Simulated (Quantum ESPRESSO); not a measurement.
# Canted and collinear textures of CoTe2 (Mattagamite)

Aim: see whether a non-collinear arrangement of the moments of CoTe2 (Mattagamite) lies under the collinear ones.

Method: LDA; plane waves with GBRV 1.5 LDA potentials, no spin-orbit coupling, in Quantum ESPRESSO 7.5.

Most raw output is cut from this account.

The database entry behind the starting cell is an old determination (1938), so it need not match the best structure at ambient conditions.

## Step 1: Starting point

It takes space group Pnnm (No. 58, orthorhombic). The conventional cell has a = 5.301 Å, b = 6.298 Å, c = 3.882 Å, α = 90.00°, β = 90.00°, γ = 90.00°. Nearest to Co lie 6 Te at 2.55 to 2.60 Å. Te has 3 Co at 2.55 to 2.60 Å and 1 Te at 2.92 Å nearest. Farther neighbours and most contacts between anions are not listed.

The cell comes from the Crystallography Open Database.

## Step 2: Start 1: collinear parallel

File pw.in:

```
&CONTROL
  calculation = 'scf'
  prefix = 'pwscf'
  outdir = './tmp'
  pseudo_dir = './pseudo'
  disk_io = 'nowf'
/
&SYSTEM
  ibrav = 0
  celldm(1) = 8
  nat = 6
  ntyp = 2
  ecutwfc = 34
  ecutrho = 238
  nbnd = 78
  occupations = 'smearing'
  smearing = 'fd'
  degauss = 0.00367493
  noncolin = .true.
  starting_magnetization(1) = 0.1765
  angle1(1) = 0
  angle2(1) = 0
  starting_magnetization(2) = 0
/
&ELECTRONS
  conv_thr = 1.2d-08
  electron_maxstep = 150
  mixing_beta = 0.3
/
ATOMIC_SPECIES
Co     58.9332 co_lda_v1.2.uspp.F.UPF
Te    127.6000 te_lda_v1.uspp.F.UPF
CELL_PARAMETERS alat
   1.2521797733302    0.0000000000000    0.0000000000000
   0.0000000000000    1.4876868916116    0.0000000000000
   0.0000000000000    0.0000000000000    0.9169896019747
ATOMIC_POSITIONS crystal
Co      0.0000000000    0.0000000000    0.0000000000
Co      0.5000000000    0.5000000000    0.5000000000
Te      0.2200000000    0.3600000000    0.0000000000
Te      0.2800000000    0.8600000000    0.5000000000
Te      0.7800000000    0.6400000000    0.0000000000
Te      0.7200000000    0.1400000000    0.5000000000
K_POINTS automatic
3 2 4 0 0 0
```

Started as:

```console
> OMP_NUM_THREADS=1 mpirun -n 2 pw.x -nk 2 -in pw.in > pw.out
```

Elapsed: 100 s, on 2 MPI ranks of Arm Neoverse V1, shared host; peak memory 0.45 GiB.

Spin moment in the atom's sphere by atom:

```
atom  x (μB)  y (μB)  z (μB)   size
 Co1   0.000   0.000   0.798  0.798
 Co2   0.000   0.000   0.798  0.798
 Te3   0.000   0.000   0.028  0.028
 Te4   0.000   0.000   0.028  0.028
 Te5   0.000   0.000   0.028  0.028
 Te6   0.000   0.000   0.028  0.028
```

This step gave:

- smearing term TS: 0.01532 eV
- magnetization: 0, 0, 1.791 μB
- absolute magnetization: 1.882 μB
- final state: ferromagnetic

## Step 3: Start 2: collinear alternating

Edit pw.in of step 2 so:

```diff
@@ -11,3 +11,3 @@
   nat = 6
-  ntyp = 2
+  ntyp = 3
   ecutwfc = 34
@@ -22,3 +22,6 @@
   angle2(1) = 0
-  starting_magnetization(2) = 0
+  starting_magnetization(2) = 0.1765
+  angle1(2) = 180
+  angle2(2) = 0
+  starting_magnetization(3) = 0
 /
@@ -30,3 +33,4 @@
 ATOMIC_SPECIES
-Co     58.9332 co_lda_v1.2.uspp.F.UPF
+Co1    58.9332 co_lda_v1.2.uspp.F.UPF
+Co2    58.9332 co_lda_v1.2.uspp.F.UPF
 Te    127.6000 te_lda_v1.uspp.F.UPF
@@ -37,4 +41,4 @@
 ATOMIC_POSITIONS crystal
-Co      0.0000000000    0.0000000000    0.0000000000
-Co      0.5000000000    0.5000000000    0.5000000000
+Co1     0.0000000000    0.0000000000    0.0000000000
+Co2     0.5000000000    0.5000000000    0.5000000000
 Te      0.2200000000    0.3600000000    0.0000000000
```

Wall time 2.4 min (2 MPI ranks); peak memory 0.48 GiB.

Spin moment in the atom's sphere by atom:

```
atom  x (μB)  y (μB)  z (μB)   size
 Co1   0.000   0.000   0.420  0.420
 Co2   0.000   0.000  -0.424  0.424
 Te3   0.000   0.000  -0.014  0.014
 Te4   0.000   0.000   0.013  0.013
 Te5   0.000   0.000  -0.014  0.014
 Te6   0.000   0.000   0.013  0.013
```

This step gave:

```yaml
smearing_term_ts: 0.06019 eV
magnetization: 0, 0, -0.004 μB
absolute_magnetization: 1.001 μB
final_state: antiferromagnetic
```

Valence density in the ab plane at fractional z = 0.000, with atoms of Co and Te within 0.2 Å of it. It is the smooth field of the valence electrons, not physical close to the nuclei.

Values in e/Å³, 17 rows by 15 columns, each cell a mean:
```
27  7  1  0  0  0  0  0  0  0  0  0  1  4 20
 4  2  0  0  0  0  0  0  0  0  0  0  0  1  3
 0  0  0  0  0  0  0  0  0  0  0  0  0  0  0
 0  0  0  0  0  0  0  0  0  0  0  0  1  1  0
 0  0  0  0  0  0  0  0  0  0  0  0  0  1  0
 0  0  0  0  0  0  0  0  0  0  0  0  0  0  0
 0  0  0  0  0  0  0  0  0  0  0  0  0  0  0
 0  0  0  0  0  0  0  0  0  0  0  0  0  0  0
 0  0  0  0  0  0  0  0  0  0  0  0  0  0  0
 0  0  0  0  0  0  0  0  0  0  0  0  0  0  0
 0  0  0  0  0  0  0  0  0  0  0  0  0  0  0
 0  0  0  0  0  0  0  0  0  0  0  0  0  0  0
 0  1  0  0  0  0  0  0  0  0  0  0  0  0  0
 0  0  1  0  0  0  0  0  0  0  0  0  0  0  0
 1  1  0  0  0  0  0  0  0  0  0  0  0  0  1
 8  2  1  0  0  0  0  0  0  0  0  0  0  2  7
34  9  1  0  0  0  0  0  0  0  0  0  1  5 27
```
Columns run along a (5.3 Å), rows up along b (6.3 Å). Atoms in or near the plane, at fractional coordinates: Co at (0.00, 0.00), Te at (0.22, 0.36), Te at (0.78, 0.64).

## Step 4: Start 3: two sublattices 60 degrees apart

Edit pw.in of step 3 so:

```diff
@@ -20,7 +20,7 @@
   starting_magnetization(1) = 0.1765
-  angle1(1) = 0
+  angle1(1) = 90
   angle2(1) = 0
   starting_magnetization(2) = 0.1765
-  angle1(2) = 180
-  angle2(2) = 0
+  angle1(2) = 90
+  angle2(2) = 60
   starting_magnetization(3) = 0
```

Run time: 2.2 min. Hardware: 2 MPI ranks; peak memory 0.48 GiB; 4.3 min of CPU time.

Spin moment in the atom's sphere by atom:

```
atom  x (μB)  y (μB)  z (μB)   size
 Co1   0.691   0.401   0.000  0.799
 Co2   0.691   0.400   0.000  0.799
 Te3   0.025   0.014   0.000  0.028
 Te4   0.025   0.014   0.000  0.028
 Te5   0.025   0.014   0.000  0.028
 Te6   0.025   0.014   0.000  0.028
```

Read from the output:

| Property | Result |
| --- | --- |
| smearing term TS | 0.01532 eV |
| magnetization | 1.549, 0.899, 0 μB |
| absolute magnetization | 1.882 μB |
| final state | ferromagnetic |

## Step 5: Start 4: random 1

Edit pw.in of step 4 so:

```diff
@@ -20,8 +20,9 @@
   starting_magnetization(1) = 0.1765
-  angle1(1) = 90
-  angle2(1) = 0
-  starting_magnetization(2) = 0.1765
-  angle1(2) = 90
-  angle2(2) = 60
+  angle1(1) = 131.529
+  angle2(1) = 19.427
+  starting_magnetization(2) = 0.1764
+  angle1(2) = 128.987
+  angle2(2) = -31.583
   starting_magnetization(3) = 0
+  nosym = .true.
 /
```

Wall time 3.8 min (2 MPI ranks); peak memory 0.56 GiB.

Spin moment in the atom's sphere by atom:

```
atom  x (μB)  y (μB)  z (μB)   size
 Co1   0.578  -0.066  -0.546  0.798
 Co2   0.579  -0.065  -0.546  0.799
 Te3   0.021  -0.002  -0.019  0.028
 Te4   0.021  -0.002  -0.019  0.028
 Te5   0.021  -0.002  -0.019  0.028
 Te6   0.021  -0.002  -0.019  0.028
```

Numbers from this step:

```yaml
smearing_term_ts: 0.01533 eV
magnetization: 1.298, -0.147, -1.226 μB
absolute_magnetization: 1.882 μB
final_state: ferromagnetic
```

## Step 6: A faulty input

One input was spoiled on purpose, to see how the program answers.

File pw.in:

```
&CONTROL
  calculation = 'scf'
  prefix = 'pwscf'
  outdir = './tmp'
  pseudo_dir = './pseudo'
  disk_io = 'nowf'
/
&SYSTEM
  ibrav = 0
  nat = 6
  ntyp = 2
  input_dft = 'pbe96x'
  ecutwfc = 34
  ecutrho = 238
  nbnd = 42
  occupations = 'smearing'
  smearing = 'fd'
  degauss = 0.00367493
  nspin = 2
  starting_magnetization(1) = 0.1765
  starting_magnetization(2) = 0
/
&ELECTRONS
  conv_thr = 1.2d-08
  electron_maxstep = 50
  mixing_beta = 0.3
/
ATOMIC_SPECIES
Co     58.9332 co_lda_v1.2.uspp.F.UPF
Te    127.6000 te_lda_v1.uspp.F.UPF
CELL_PARAMETERS angstrom
   5.3010000000    0.0000000000    0.0000000000
   0.0000000000    6.2980000000    0.0000000000
   0.0000000000    0.0000000000    3.8820000000
ATOMIC_POSITIONS crystal
Co      0.0000000000    0.0000000000    0.0000000000
Co      0.5000000000    0.5000000000    0.5000000000
Te      0.2200000000    0.3600000000    0.0000000000
Te      0.2800000000    0.8600000000    0.5000000000
Te      0.7800000000    0.6400000000    0.0000000000
Te      0.7200000000    0.1400000000    0.5000000000
K_POINTS automatic
3 2 4 0 0 0
```

Run time: 50 s. Hardware: 2 MPI ranks; peak memory 0.36 GiB.

The run converged, but its input is faulty, so its numbers are not to be trusted.

The fault in the input: a mistyped functional, which the program reads as gradient terms without local exchange and correlation.

## Step 7: The textures together

Textures, by row:

```
                           start        final state  energy over the lowest (meV a seeded atom)  smallest moment (μB)  largest moment (μB)  net moment (μB a cell)  angles to the first moment (degrees)
              collinear parallel      ferromagnetic                                           0                0.7985               0.7985                   1.791                                     0
           collinear alternating  antiferromagnetic                                       42.22                0.4201               0.4238                0.004238                                   180
two sublattices 60 degrees apart      ferromagnetic                                           0                0.7985               0.7986                   1.791                                     0
                        random 1      ferromagnetic                                           0                0.7983               0.7986                   1.791                                     0
```

## Step 8: Results

| Item | Value |
| --- | --- |
| lowest start | collinear parallel, two sublattices 60 degrees apart and random 1 |
| its final state | ferromagnetic |
| its moments | 0.799 μB |
| its net moment | 1.79 μB a cell |

No finished start ends non-collinear. The mesh is coarse, so differences of some ten meV can be noise where moments are itinerant. Without spin–orbit coupling only the angles between moments matter. The cell holds only so many moments, so longer spirals cannot form in it. The cutoff lies under the 40 Ry that these files are usually run at.

[Logs and program files are shortened in this print: banners, set-up blocks, solver, clock and traceback lines can be left out without a mark of their own.]

[Logs are printed without paths, hosts, clocks, repeated set-up lines and the standing remarks that a program may print on its own settings, such as how far it seeks lower states.]

[Hosts, paths, dates, database ids (printed as entryN), source tags and the programs' standing remarks are cut or masked in the printed files.]

[Where a cell is said to come from a database of computed structures, the database is the Materials Project.]
